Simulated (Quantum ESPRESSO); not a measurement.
## SiC (Moissanite 3C): phonons by level of theory

Wanted: the same phonon run on SiC (Moissanite 3C) at several levels.

Method: DFT LDA, scalar-relativistic, plane waves, PseudoDojo norm-conserving pseudopotentials, in Quantum ESPRESSO 7.5.

Experimental background.

For SiC, 3C polytype (zincblende) (single crystals from silicon oxide and carbon black reaction at 2800 K, annealed in air), “On melting of silicon carbide under pressure” (2012, arxiv:1210.3244) quotes earlier work: lattice constant a (a of cubic 3C-SiC starting crystals) 4.357 Å [Starting-material characterisation; no method, uncertainty or temperature given].

For SiC, 3C (beta, cubic zinc blende) (literature average; scatter up to 0.2), “Infrared properties of SiC particles” (1999, arxiv:astro-ph/9903031) quotes earlier work: ε∞ (high-frequency dielectric constant) 6.49 [average of published experimental values; polytype label garbled in the row, 3C inferred …].

For SiC, zincblende 3C (polycrystalline, some 6H present) (un-implanted polycrystalline wafer, mainly 3C with some 6H), “The effects of helium, strontium, and silver triple ions implanted into SiC” (2023, pmc:10585298) gives, by Raman spectroscopy, 532 nm: Raman mode (TO, upper component of the split transverse peak) about 794.3 cm⁻¹ [polycrystalline mixed 3C/6H wafer; TO peak is split, unlike ideal 3C].

For SiC, 3C (zinc blende) (high-purity CVD 3C-SiC wafer, 292 K), “Optical properties of silicon carbide for astrophysical applications I. New laboratory infrared reflectance spectra and optical constants” (2008, arxiv:0803.1210) gives, by FTIR reflectance, classical dispersion analysis: infrared mode (TO at Gamma) about 797.5 cm⁻¹ [TO position from reflectance band and dispersion fit; imperfect surface polish].

This is a report of a sequence of runs, with most program output left out.

## Step 1: Starting point

The structure is cubic, space group F-43m (No. 216). Conventional cell: a = 4.358 Å, b = 4.358 Å, c = 4.358 Å, α = 90.00°, β = 90.00°, γ = 90.00°. Nearest to Si lie 4 C at 1.89 Å. Nearest to C lie 4 Si at 1.89 Å. Farther neighbours are not listed.

As a file:

```cif
data_structure
_symmetry_space_group_name_H-M 'F-43m'
_symmetry_Int_Tables_number 216
_cell_length_a 4.3580
_cell_length_b 4.3580
_cell_length_c 4.3580
_cell_angle_alpha 90.000
_cell_angle_beta 90.000
_cell_angle_gamma 90.000
_cell_volume 82.77
loop_
_atom_site_label
_atom_site_type_symbol
_atom_site_symmetry_multiplicity
_atom_site_Wyckoff_symbol
_atom_site_fract_x
_atom_site_fract_y
_atom_site_fract_z
_atom_site_occupancy
Si1 Si 4 a 0.00000 0.00000 0.00000 1
C1 C 4 d 0.25000 0.25000 0.75000 1
```

## Step 2: A probe with smearing

Before anything dear is run, a loose run with smearing shows whether this is a metal and how far the cell is from rest.

probe.in

```
 &control
    calculation='scf',
    prefix='x',
    outdir='./tmp',
    pseudo_dir='./pseudo',
    tprnfor=.true.,
    tstress=.true.,
    verbosity='high',
 /
 &system
    ibrav=0,
    nat=2,
    ntyp=2,
    ecutwfc=82.0,
    occupations='smearing',
    smearing='gaussian',
    degauss=0.01,
 /
 &electrons
    conv_thr=1.0d-07,
    mixing_beta=0.7,
    electron_maxstep=100,
 /
ATOMIC_SPECIES
 Si     28.0850  Si.upf
 C      12.0110  C.upf
CELL_PARAMETERS angstrom
    -2.179000000    0.000000000    2.179000000
     0.000000000    2.179000000    2.179000000
    -2.179000000    2.179000000    0.000000000
ATOMIC_POSITIONS crystal
 Si     0.000000000   0.000000000   0.000000000
 C      0.250000000   0.250000000   0.250000000
K_POINTS automatic
 8 8 8 0 0 0
```

Command:

```
OMP_NUM_THREADS=1 mpirun -n 4 pw.x -nk 4 -in probe.in > probe.out
```

It took 2.8 s on 4 MPI ranks of Arm Neoverse V1, shared host.

Read from the output:

```
volume per atom   : 10.35 Å³
pressure          : -4.953 GPa
gap on the k-mesh : 1.328 eV
```

A gap of 1.3 eV opens on this mesh, so the crystal is taken as an insulator; the start stands at -5.0 GPa.

## Step 3: Relaxing the cell and atoms

The relaxation runs at a cutoff a fifth above that of the response, since stress converges more slowly with the basis than frequencies do. Forces and stress are brought to rest with tight thresholds.

relax.in

```
 &control
    calculation='vc-relax',
    prefix='x',
    outdir='./tmp',
    pseudo_dir='./pseudo',
    tprnfor=.true.,
    tstress=.true.,
    forc_conv_thr=2.0d-05,
    etot_conv_thr=1.0d-07,
    nstep=40,
 /
 &system
    ibrav=0,
    nat=2,
    ntyp=2,
    ecutwfc=98,
    occupations='fixed',
    nbnd=6,
 /
 &electrons
    conv_thr=1.0d-11,
    mixing_beta=0.7,
    electron_maxstep=100,
 /
 &ions
 /
 &cell
    press_conv_thr=0.2,
 /
ATOMIC_SPECIES
 Si     28.0850  Si.upf
 C      12.0110  C.upf
CELL_PARAMETERS angstrom
    -2.179000000    0.000000000    2.179000000
     0.000000000    2.179000000    2.179000000
    -2.179000000    2.179000000    0.000000000
ATOMIC_POSITIONS crystal
 Si     0.000000000   0.000000000   0.000000000
 C      0.250000000   0.250000000   0.250000000
K_POINTS automatic
 12 12 12 0 0 0
```

Command:

```
OMP_NUM_THREADS=1 mpirun -n 4 pw.x -nk 4 -in relax.in > relax.out
```

Elapsed: 29 s, on 4 MPI ranks; 1.9 min of CPU time.

The steps of the relaxation:

| step | energy less that of the first step (eV) | largest force (eV/Å) | pressure (GPa) | volume (Å³) |
| --- | --- | --- | --- | --- |
| 1 | 0.0000 | 0.0000 | -4.89 | 20.69 |
| 2 | -0.0070 | 0.0000 | 0.61 | 20.18 |
| 3 | -0.0071 | 0.0000 | -0.02 | 20.24 |
| 4 | -0.0071 | 0.0000 | 0.00 | 20.23 |
| 5 | -0.0071 | 0.0000 | 0.00 | 20.23 |

| conventional cell, symmetrised | before | after | change |
| --- | --- | --- | --- |
| a (Å) | 4.358 | 4.326 | -0.7 % |
| b (Å) | 4.358 | 4.326 | -0.7 % |
| c (Å) | 4.358 | 4.326 | -0.7 % |
| volume (Å³/atom) | 10.35 | 10.12 | -2.2 % |

The relaxed structure:

```
CELL_PARAMETERS angstrom
-2.16279 0.00000 2.16279
0.00000 2.16279 2.16279
-2.16279 2.16279 0.00000
ATOMIC_POSITIONS crystal
Si 0.00000 0.00000 0.00000
C 0.25000 0.25000 0.25000
```

The last row of the table of steps is pw.x's closing run on a basis chosen anew for the final cell, so its energy can jump.

Numbers from this step:

```yaml
volume_per_atom: 10.12 Å³
pressure: 0.004 GPa
gap_on_the_k_mesh: 1.311 eV
```

The volume changes by -2.2 % from the cell with which this run began.

## Step 4: Self-consistent run for the response

Perturbation theory inherits every error of the wavefunctions, so the threshold is set near the limit of the arithmetic. With a gap, occupations are fixed, which also allows the response to an electric field.

scf.in

```
 &control
    calculation='scf',
    prefix='x',
    outdir='./tmp',
    pseudo_dir='./pseudo',
    tprnfor=.true.,
    tstress=.true.,
 /
 &system
    ibrav=0,
    nat=2,
    ntyp=2,
    ecutwfc=82.0,
    occupations='fixed',
    nbnd=6,
 /
 &electrons
    conv_thr=1.0d-12,
    mixing_beta=0.7,
    electron_maxstep=100,
 /
ATOMIC_SPECIES
 Si     28.0850  Si.upf
 C      12.0110  C.upf
CELL_PARAMETERS angstrom
    -2.162789554    0.000000000    2.162789554
     0.000000000    2.162789554    2.162789554
    -2.162789554    2.162789554    0.000000000
ATOMIC_POSITIONS crystal
 Si     0.000000000   0.000000000   0.000000000
 C      0.250000000   0.250000000   0.250000000
K_POINTS automatic
 12 12 12 0 0 0
```

Command:

```
OMP_NUM_THREADS=1 mpirun -n 4 pw.x -nk 4 -in scf.in > scf.out
```

The job ended after 7.9 s (4 MPI ranks).

Numbers from this step:

```yaml
pressure: -0.06900 GPa
```

The cell stands at -0.069 GPa, close enough for phonons.

## Step 5: Linear response at Γ

At q = 0 one unit cell holds all displacements; symmetry groups them into irreducible representations that are solved one by one. The response to a field gives ε∞ and the Born charges, which polar modes need.

ph.in

```
phonons
 &inputph
    prefix='x',
    outdir='./tmp',
    fildyn='g.dyn',
    tr2_ph=1.0d-18,
    epsil=.true.,
 /
0.000000000000 0.000000000000 0.000000000000
```

Command:

```
OMP_NUM_THREADS=1 mpirun -n 4 ph.x -nk 4 -in ph.in > ph.out
```

Wall time 61 s (4 MPI ranks); 4.1 min of CPU time.

Numbers from this step:

| Item | Value |
| --- | --- |
| miss of the charge sum rule | 0.001460 e |
| largest acoustic frequency at the zone centre before the sum rule | 0.63 cm⁻¹ |
| highest optical zone-centre mode (no LO-TO term) | 798.1 cm⁻¹ |
| lowest optical zone-centre mode | 798.1 cm⁻¹ |
| mean high-frequency dielectric constant | 6.879 |
| largest Born charge in size (third of the trace) | 2.723 e |

Born charge (rows field, columns displacement), before the sum rule (e), principal values of the symmetric part by kind of site:

| atom | atoms with these values | low | middle | high | mean |
| --- | --- | --- | --- | --- | --- |
| Si1 | 1 | 2.72 | 2.72 | 2.72 | 2.72 |
| C2 | 1 | -2.72 | -2.72 | -2.72 | -2.72 |

In full for C2:

```
-2.72  0.00  0.00
 0.00 -2.72  0.00
 0.00  0.00 -2.72
```

High-frequency dielectric tensor:

```
6.88 0.00 0.00
0.00 6.88 0.00
0.00 0.00 6.88
```

The acoustic modes at Γ come out as far as 0.6 cm⁻¹ from zero, where they should vanish, a small numerical error; the Born charges miss their sum rule by 0.0015 e, which is good.

## Step 6: Modes with the sum rule

A rigid shift of the crystal must cost nothing, but grids and finite bases break this; the acoustic sum rule is imposed before the matrix is diagonalised again. With Born charges the intensities follow, and the static dielectric tensor.

dynmat.in

```
 &input
    fildyn='g.dyn',
    asr='simple',
    fileig='dynmat.eig',
    lperm=.true.,
 /
```

Command:

```
dynmat.x -in dynmat.in > dynmat.out
```

Wall time 0.45 s (1 thread).

Read from the output:

```
mean static dielectric constant : 10.24
```

Unit eigenvectors of the mass-weighted matrix after the sum rule; no LO-TO term. The modes at Γ (shares of kinetic energy by element, %):

| mode | frequency (cm⁻¹) | symmetry | Si % | C % |
| --- | --- | --- | --- | --- |
| 1 | 0.0 | acoustic | 70 | 30 |
| 2 | 0.0 | acoustic | 70 | 30 |
| 3 | 0.0 | acoustic | 70 | 30 |
| 4 | 798.1 | T2 | 30 | 70 |
| 5 | 798.1 | T2 | 30 | 70 |
| 6 | 798.1 | T2 | 30 | 70 |

Displacements in mode 4 (798.1 cm⁻¹), the largest set to 1:
```
Si1  0.00 -0.43  0.00
C2   0.00  1.00  0.00
```

Degenerate modes summed, no LO-TO term. Lines of the infrared spectrum (strongest = 100):

| position (cm⁻¹) | lines merged | label | IR intensity, relative |
| --- | --- | --- | --- |
| 798 | 3 | T2 | 100 |

Static dielectric tensor (ions relaxed, fixed cell):

```
10.24  0.00  0.00
 0.00 10.24  0.00
 0.00  0.00 10.24
```

The rule moves no optical mode by more than 0.1 cm⁻¹.

## Step 7: The LO-TO splitting (1 0 0)

A longitudinal polar mode sets up a macroscopic field that stiffens it; the term hangs on the direction from which q goes to zero.

dynmat.in

```
 &input
    fildyn='g.dyn',
    asr='simple',
    fileig='dynmat.eig',
    q(1)=1.0,
    q(2)=0.0,
    q(3)=0.0,
 /
```

Command:

```
dynmat.x -in dynmat.in > dynmat.out
```

Run time: 0.45 s. Hardware: 1 thread.

Numbers from this step:

- highest mode moved by the LO-TO term: 973.9 cm⁻¹

Zone-centre frequencies as printed; negative means imaginary. Modes:

| mode | frequency (cm⁻¹) |
| --- | --- |
| 1 | 0 |
| 2 | 0 |
| 3 | 0 |
| 4 | 798.1 |
| 5 | 798.1 |
| 6 | 973.9 |

The field moves one mode, from 798 to 974 cm⁻¹; the others stay.

## Step 8: Relaxing the cell and atoms, PBE, PseudoDojo NC

Each level has its own equilibrium cell, and frequencies belong to that cell.

The potential files change with the level, under the same file names as before.

This step: DFT PBE, scalar-relativistic, plane waves, PseudoDojo norm-conserving pseudopotentials (Quantum ESPRESSO 7.5).

relax.in: that of step 3 with these lines changed.

```diff
@@ -33,5 +33,5 @@
 CELL_PARAMETERS angstrom
-    -2.179000000    0.000000000    2.179000000
-     0.000000000    2.179000000    2.179000000
-    -2.179000000    2.179000000    0.000000000
+    -2.162789554    0.000000000    2.162789554
+     0.000000000    2.162789554    2.162789554
+    -2.162789554    2.162789554    0.000000000
 ATOMIC_POSITIONS crystal
```

Command:

```
OMP_NUM_THREADS=1 mpirun -n 4 pw.x -nk 4 -in relax.in > relax.out
```

Elapsed: 36 s, on 4 MPI ranks.

Step by step:

| step | energy less that of the first step (eV) | largest force (eV/Å) | pressure (GPa) | volume (Å³) |
| --- | --- | --- | --- | --- |
| 1 | 0.0000 | 0.0000 | 8.53 | 20.23 |
| 2 | -0.0195 | 0.0000 | -1.20 | 21.13 |
| 3 | -0.0199 | 0.0000 | -0.06 | 21.01 |
| 4 | -0.0199 | 0.0000 | 0.00 | 21.01 |
| 5 | -0.0199 | 0.0000 | 0.00 | 21.01 |

| conventional cell, symmetrised | before | after | change |
| --- | --- | --- | --- |
| a (Å) | 4.326 | 4.380 | +1.3 % |
| b (Å) | 4.326 | 4.380 | +1.3 % |
| c (Å) | 4.326 | 4.380 | +1.3 % |
| volume (Å³/atom) | 10.12 | 10.50 | +3.8 % |

The relaxed structure:

```cif
data_structure
_symmetry_space_group_name_H-M 'P 1'
_symmetry_Int_Tables_number 1
_cell_length_a 3.0971
_cell_length_b 3.0971
_cell_length_c 3.0971
_cell_angle_alpha 60.000
_cell_angle_beta 60.000
_cell_angle_gamma 60.000
_cell_volume 21.01
loop_
_atom_site_label
_atom_site_type_symbol
_atom_site_fract_x
_atom_site_fract_y
_atom_site_fract_z
_atom_site_occupancy
Si1 Si 0.00000 0.00000 0.00000 1
C2 C 0.25000 0.25000 0.25000 1
```

Numbers from this step:

| Property | Result |
| --- | --- |
| volume per atom | 10.50 Å³ |
| pressure | 0 GPa |
| gap on the k-mesh | 1.376 eV |

The volume changes by +3.8 % from the cell with which this run began.

## Step 9: Ground state, PBE, PseudoDojo NC

scf.in: that of step 4 with these lines changed.

```diff
@@ -25,5 +25,5 @@
 CELL_PARAMETERS angstrom
-    -2.162789554    0.000000000    2.162789554
-     0.000000000    2.162789554    2.162789554
-    -2.162789554    2.162789554    0.000000000
+    -2.189955993    0.000000000    2.189955993
+     0.000000000    2.189955993    2.189955993
+    -2.189955993    2.189955993    0.000000000
 ATOMIC_POSITIONS crystal
```

Command:

```
OMP_NUM_THREADS=1 mpirun -n 4 pw.x -nk 4 -in scf.in > scf.out
```

It took 10 s on 4 MPI ranks.

Numbers from this step:

| Item | Value |
| --- | --- |
| pressure | -0.065 GPa |

## Step 10: Zone-centre response, PBE, PseudoDojo NC

It starts from a fresh copy of the ground state of step 9.

ph.in is that of step 5.

Command:

```
OMP_NUM_THREADS=1 mpirun -n 4 ph.x -nk 4 -in ph.in > ph.out
```

The job ended after 68 s (4 MPI ranks; 4.5 min of CPU time).

This step gave:

- miss of the charge sum rule: 0.001320 e
- largest acoustic frequency at the zone centre before the sum rule: -1.32 cm⁻¹
- highest optical zone-centre mode (no LO-TO term): 777.0 cm⁻¹
- lowest optical zone-centre mode: 777.0 cm⁻¹
- mean high-frequency dielectric constant: 6.965
- largest Born charge in size (third of the trace): 2.690 e

Born charge (rows field, columns displacement), before the sum rule (e), principal values of the symmetric part by kind of site:

| atom | atoms with these values | low | middle | high | mean |
| --- | --- | --- | --- | --- | --- |
| Si1 | 1 | 2.69 | 2.69 | 2.69 | 2.69 |
| C2 | 1 | -2.69 | -2.69 | -2.69 | -2.69 |

In full for C2:

```
-2.69  0.00  0.00
 0.00 -2.69  0.00
 0.00  0.00 -2.69
```

The acoustic modes at Γ come out as far as 1.3 cm⁻¹ from zero, where they should vanish, a small numerical error; the Born charges miss their sum rule by 0.0013 e, which is good.

## Step 11: Zone-centre analysis, PBE, PseudoDojo NC

dynmat.in

```
 &input
    fildyn='g.dyn',
    asr='simple',
    fileig='dynmat.eig',
    lperm=.true.,
 /
```

Command:

```
dynmat.x -in dynmat.in > dynmat.out
```

It took 0.45 s on 1 thread.

Numbers from this step:

| Property | Result |
| --- | --- |
| mean static dielectric constant | 10.30 |

Unit eigenvectors of the mass-weighted matrix after the sum rule; no LO-TO term. The modes at Γ (shares of kinetic energy by element, %):

| mode | frequency (cm⁻¹) | symmetry | Si % | C % |
| --- | --- | --- | --- | --- |
| 1 | 0.0 | acoustic | 70 | 30 |
| 2 | 0.0 | acoustic | 70 | 30 |
| 3 | 0.0 | acoustic | 70 | 30 |
| 4 | 777.0 | T2 | 30 | 70 |
| 5 | 777.0 | T2 | 30 | 70 |
| 6 | 777.0 | T2 | 30 | 70 |

With PBE and PseudoDojo NC the highest optical mode lies at 777 cm⁻¹, -2.6 % from the first level, in a cell 3.8 % larger.

## Step 12: Check by a frozen phonon, PBE, PseudoDojo NC

The atoms are moved along one mode, by 0.015 Å at most in any Cartesian component, and the restoring forces give its frequency without the response code: a check of the response kernel of this functional.

frozen.in

```
 &control
    calculation='scf',
    prefix='x',
    outdir='./tmp',
    pseudo_dir='./pseudo',
    tprnfor=.true.,
 /
 &system
    ibrav=0,
    nat=2,
    ntyp=2,
    ecutwfc=82.0,
    occupations='fixed',
    nbnd=6,
 /
 &electrons
    conv_thr=1.0d-11,
    mixing_beta=0.7,
    electron_maxstep=100,
 /
ATOMIC_SPECIES
 Si     28.0850  Si.upf
 C      12.0110  C.upf
CELL_PARAMETERS angstrom
    -2.189955993    0.000000000    2.189955993
     0.000000000    2.189955993    2.189955993
    -2.189955993    2.189955993    0.000000000
ATOMIC_POSITIONS crystal
 Si     0.001464637  -0.001464637   0.001464637
 C      0.246575274   0.253424726   0.246575274
K_POINTS automatic
 12 12 12 0 0 0
```

Command:

```
OMP_NUM_THREADS=1 mpirun -n 4 pw.x -nk 4 -in frozen.in > frozen.out
```

Elapsed: 20 s, on 4 MPI ranks.

Numbers from this step:

```
gap on the k-mesh              : 1.275 eV
frequency from the forces      : 776.8 cm⁻¹
frequency from linear response : 777 cm⁻¹
```

The forces give 776.8 cm⁻¹ against 777.0 cm⁻¹ from linear response after the sum rule.

## Step 13: Relaxation, PBE+D3(BJ), GBRV ultrasoft

The potential files change with the level, under the same file names as before.

This step: DFT PBE+D3(BJ), scalar-relativistic, plane waves, GBRV ultrasoft pseudopotentials (Quantum ESPRESSO 7.5).

relax.in: that of step 8 with these lines changed.

```diff
@@ -15,5 +15,9 @@
     ntyp=2,
-    ecutwfc=98,
+    ecutwfc=54,
+    ecutrho=324.0,
     occupations='fixed',
     nbnd=6,
+    vdw_corr='grimme-d3',
+    dftd3_version=4,
+    dftd3_threebody=.false.,
  /
```

Command:

```
OMP_NUM_THREADS=1 mpirun -n 4 pw.x -nk 4 -in relax.in > relax.out
```

Run time: 14 s. Hardware: 4 MPI ranks.

The steps of the relaxation:

| step | energy less that of the first step (eV) | largest force (eV/Å) | pressure (GPa) | volume (Å³) |
| --- | --- | --- | --- | --- |
| 1 | 0.0000 | 0.0000 | 3.48 | 20.23 |
| 2 | -0.0033 | 0.0000 | -0.53 | 20.59 |
| 3 | -0.0033 | 0.0000 | -0.01 | 20.55 |
| 4 | -0.0033 | 0.0000 | 0.00 | 20.54 |
| 5 | -0.0033 | 0.0000 | 0.00 | 20.54 |

| conventional cell, symmetrised | before | after | change |
| --- | --- | --- | --- |
| a (Å) | 4.326 | 4.348 | +0.5 % |
| b (Å) | 4.326 | 4.348 | +0.5 % |
| c (Å) | 4.326 | 4.348 | +0.5 % |
| volume (Å³/atom) | 10.12 | 10.27 | +1.5 % |

Final coordinates:

```cif
data_structure
_symmetry_space_group_name_H-M 'P 1'
_symmetry_Int_Tables_number 1
_cell_length_a 3.0743
_cell_length_b 3.0743
_cell_length_c 3.0743
_cell_angle_alpha 60.000
_cell_angle_beta 60.000
_cell_angle_gamma 60.000
_cell_volume 20.54
loop_
_atom_site_label
_atom_site_type_symbol
_atom_site_fract_x
_atom_site_fract_y
_atom_site_fract_z
_atom_site_occupancy
Si1 Si 0.00000 0.00000 0.00000 1
C2 C 0.25000 0.25000 0.25000 1
```

Read from the output:

```
volume per atom   : 10.27 Å³
pressure          : 0.002 GPa
gap on the k-mesh : 1.363 eV
```

The volume changes by +1.5 % from the cell with which this run began.

## Step 14: Ground state, PBE+D3(BJ), GBRV ultrasoft

scf.in: that of step 9 with these lines changed.

```diff
@@ -12,5 +12,9 @@
     ntyp=2,
-    ecutwfc=82.0,
+    ecutwfc=45.0,
+    ecutrho=270.0,
     occupations='fixed',
     nbnd=6,
+    vdw_corr='grimme-d3',
+    dftd3_version=4,
+    dftd3_threebody=.false.,
  /
@@ -25,5 +29,5 @@
 CELL_PARAMETERS angstrom
-    -2.189955993    0.000000000    2.189955993
-     0.000000000    2.189955993    2.189955993
-    -2.189955993    2.189955993    0.000000000
+    -2.173827302    0.000000000    2.173827302
+     0.000000000    2.173827302    2.173827302
+    -2.173827302    2.173827302    0.000000000
 ATOMIC_POSITIONS crystal
```

Command:

```
OMP_NUM_THREADS=1 mpirun -n 4 pw.x -nk 4 -in scf.in > scf.out
```

Wall time 3.3 s (4 MPI ranks).

Read from the output:

| Property | Result |
| --- | --- |
| pressure | -0.09200 GPa |

## Step 15: Hessian of the dispersion term, PBE+D3(BJ), GBRV ultrasoft

The dispersion term is no part of the electronic response, so its second derivatives are made apart and read by ph.x.

d3hess.in

```
 &input
    prefix='x',
    outdir='./tmp',
    step=0.001,
 /
```

Command:

```
d3hess.x -in d3hess.in > d3hess.out
```

Wall time 2.8 s (1 thread).

## Step 16: Linear response at Γ, PBE+D3(BJ), GBRV ultrasoft

It starts from a fresh copy of the ground state of step 14.

ph.in is that of step 10.

Command:

```
OMP_NUM_THREADS=1 mpirun -n 4 ph.x -nk 4 -in ph.in > ph.out
```

It took 25 s on 4 MPI ranks; 99 s of CPU time.

This step gave:

```
miss of the charge sum rule                                       : 0.002190 e
largest acoustic frequency at the zone centre before the sum rule : 2.11 cm⁻¹
highest optical zone-centre mode (no LO-TO term)                  : 794.7 cm⁻¹
lowest optical zone-centre mode                                   : 794.7 cm⁻¹
mean high-frequency dielectric constant                           : 6.932
largest Born charge in size (third of the trace)                  : 2.726 e
```

Born charge (rows field, columns displacement), before the sum rule (e), principal values of the symmetric part by kind of site:

| atom | atoms with these values | low | middle | high | mean |
| --- | --- | --- | --- | --- | --- |
| Si1 | 1 | 2.72 | 2.72 | 2.72 | 2.72 |
| C2 | 1 | -2.73 | -2.73 | -2.73 | -2.73 |

In full for Si1:

```
2.72 0.00 0.00
0.00 2.72 0.00
0.00 0.00 2.72
```

The acoustic modes at Γ come out as far as 2.1 cm⁻¹ from zero, where they should vanish, a small numerical error; the Born charges miss their sum rule by 0.0022 e, which is good.

(Part 1 of 3 ends here.)

[Host names and launcher messages were left out of these logs when they were recorded.]

[Logs are printed without paths, hosts, clocks, repeated set-up lines and the standing remarks that a program may print on its own settings, such as how far it seeks lower states.]

[Hosts, paths, dates, database ids (printed as entryN), source tags and the programs' standing remarks are cut or masked in the printed files.]
